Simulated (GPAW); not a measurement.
The N K edge of atom 4 in Ca2NF (R-3m), with 6 Ca at 2.40 Å (octahedral, site symmetry -3m), was computed in 2 ways: full core hole (charged cell) and no core hole. Program and functional: GPAW, LDA, Gaussian full width 0.9 eV up to 4 eV, rising linearly to 3.5 eV at 25 eV; cells of 4 and 16 atoms (the run without a hole in the smaller).

Each run is counted from its own lowest empty level or Fermi level and scaled to a mean of 1 over its first 20 eV.

```csv
E (eV),run 1,run 2
-2.0,0.00,0.00
-1.0,0.00,0.00
0.0,0.01,0.01
1.0,0.28,0.22
2.0,1.08,0.50
3.0,2.03,1.09
4.0,2.32,1.76
5.0,2.06,1.68
6.0,2.13,2.34
7.0,0.82,2.32
8.0,0.71,1.01
9.0,1.00,0.90
10.0,1.14,1.23
11.0,0.84,1.10
12.0,0.83,0.94
13.0,0.90,1.03
14.0,0.72,0.94
15.0,0.54,0.70
16.0,0.49,0.55
17.0,0.45,0.44
18.0,0.50,0.41
19.0,0.67,0.48
20.0,0.92,0.63
21.0,1.20,0.86
22.0,1.35,1.10
23.0,1.31,1.24
24.0,1.09,1.21
25.0,0.80,1.01
26.0,0.59,0.74
27.0,0.55,0.58
28.0,0.63,0.57
```

**Question.** Which run is which?

Run 1: full core hole (charged cell) (area from −2 to 6 eV 9.0, main maxima 3.8 eV (2.40), 5.6 eV (2.49), 9.7 eV (1.18) and 22.3 eV (1.36)). Run 2: no core hole (area from −2 to 6 eV 6.3, main maxima 4.4 eV (1.98), 6.5 eV (2.81), 10.3 eV (1.26) and 23.3 eV (1.25)). With each curve scaled to its own mean, the area from −2 to 6 eV with the hole is 9.0 against 6.3, and the centre of weight from −1 to 20 eV moves by -0.5 eV, while the pattern of peaks shifts by -1.0 eV: the hole pulls the absorber's empty states down.

Wall times of the underlying runs (GPAW, LDA, Ca2NF, cutoff 500 eV), all on 4 MPI ranks of Arm Neoverse V2, shared host:

| run | atoms | k-mesh | spectrum's k-mesh | empty bands | core hole | wall time |
| --- | --- | --- | --- | --- | --- | --- |
| SCF | 4 | 8×8×8 | – | – | – | 35 s |
| core-level spectrum | 4 | 8×8×8 | 7×7×7 | 41 | – | 72 s |
| core-level spectrum | 16 | 3×3×3 | 4×4×4 | 153 | FCH | 4.8 min |

[Banner, clock and machine lines of the logs are left out without a mark of their own.]

[Logs are printed without paths, hosts, clocks, repeated set-up lines and the standing remarks that a program may print on its own settings, such as how far it seeks lower states.]

[Hosts, paths, dates, database ids (printed as entryN), source tags and the programs' standing remarks are cut or masked in the printed files.]

[Lists of maxima count a maximum above −3 eV only where it reaches 4 % of the highest in the window and stands out from its surroundings by 2 % of it (1.5 % where it reaches 55 %); shoulders and weaker maxima are passed over, and of the rest the first, up to two pre-edge ones and the few strongest are named.]
